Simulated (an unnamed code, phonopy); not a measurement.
## C (Diamond): free energy at 300 K against volume, fitted and tested on a withheld row

System: C (Diamond), 2 C in the cell, space group Fd-3m. From the study “Grüneisen parameters and expansion of C (Diamond, Fd-3m)”.

Method: DFT LDA, scalar-relativistic, plane waves, PAW (unnamed code). Settings shared by all rows: cutoff 420 eV.

Results; the value marked ? is withheld:

| volume (Å³/atom) | free energy at 300 K (meV/atom) |
| --- | --- |
| 5.3413 | 14.66 |
| 5.4239 | 6.02 |
| 5.5065 | 1.43 |
| 5.5891 | 0.48 |
| 5.6717 | ? |
| 5.7818 | 11.17 |

**Question.** Fit the rows given and predict the free energy at 300 K at volume = 5.6717 Å³/atom.

**Law.** Energy against volume follows the Birch–Murnaghan form, which is a polynomial in the Eulerian strain: second order (which fixes B′ at 4), a parabola in t = (V/5.5891)^(−2/3) − 1. In symbols, E = c0 + c1 t + c2 t², with free energy at 300 K in meV/atom.

**Fit.** Least squares on 5 rows gives c0 = 0.47564, c1 = -82.5175 and c2 = 17731.7.

| volume (Å³/atom) | t | computed | fit | computed − fit |
| --- | --- | --- | --- | --- |
| 5.3413 | 0.030694 | 14.66 | 14.649 | 0.011 |
| 5.4239 | 0.020203 | 6.02 | 6.046 | -0.026 |
| 5.5065 | 0.0099755 | 1.43 | 1.417 | 0.013 |
| 5.5891 | 0 | 0.48 | 0.476 | 0.004 |
| 5.7818 | -0.022344 | 11.17 | 11.172 | -0.002 |

The slope vanishes at t = 0.002327, so the minimum lies at V = 5.5891 × (1 + t)^(−3/2) = 5.57 Å³/atom. There B = V d²E/dV² = (4/9)(1 + t)² (d²E/dt²) / V = 456 GPa.

**Prediction.** At volume = 5.6717 Å³/atom, t = -0.0097327, so the law predicts 2.958 meV/atom. The computed value is 2.90 meV/atom, 0.058 below the prediction. The row lies between fitted rows, so this is an interpolation. The miss is 4.1 times the rms residual of the fit, 0.014.

Measured cost of this study's runs, whether or not they are used above (unnamed code, LDA, C, 2 atoms, cutoff 420 eV), all on 8 threads of Arm Neoverse V2, shared host:

| run | k-mesh | q-mesh | runs | wall time |
| --- | --- | --- | --- | --- |
| SCF | 8×8×8 | – | 1 | 0.67 s |
| cell relaxation | 10×10×10 | – | 1 | 0.56 s |
| cell relaxation | 12×12×12 | – | 2 | 0.36 to 0.76 s each |
| DFPT phonons | 12×12×12 | 6×6×6 | 6 | 26 to 29 s each |
| SCF | 12×12×12 | – | 5 | 0.23 to 0.75 s each |

[Hosts, paths, dates, database ids (printed as entryN), source tags and the programs' standing remarks are cut or masked in the printed files.]

[A step with changed settings may run another functional than the one named; its input shows which.]
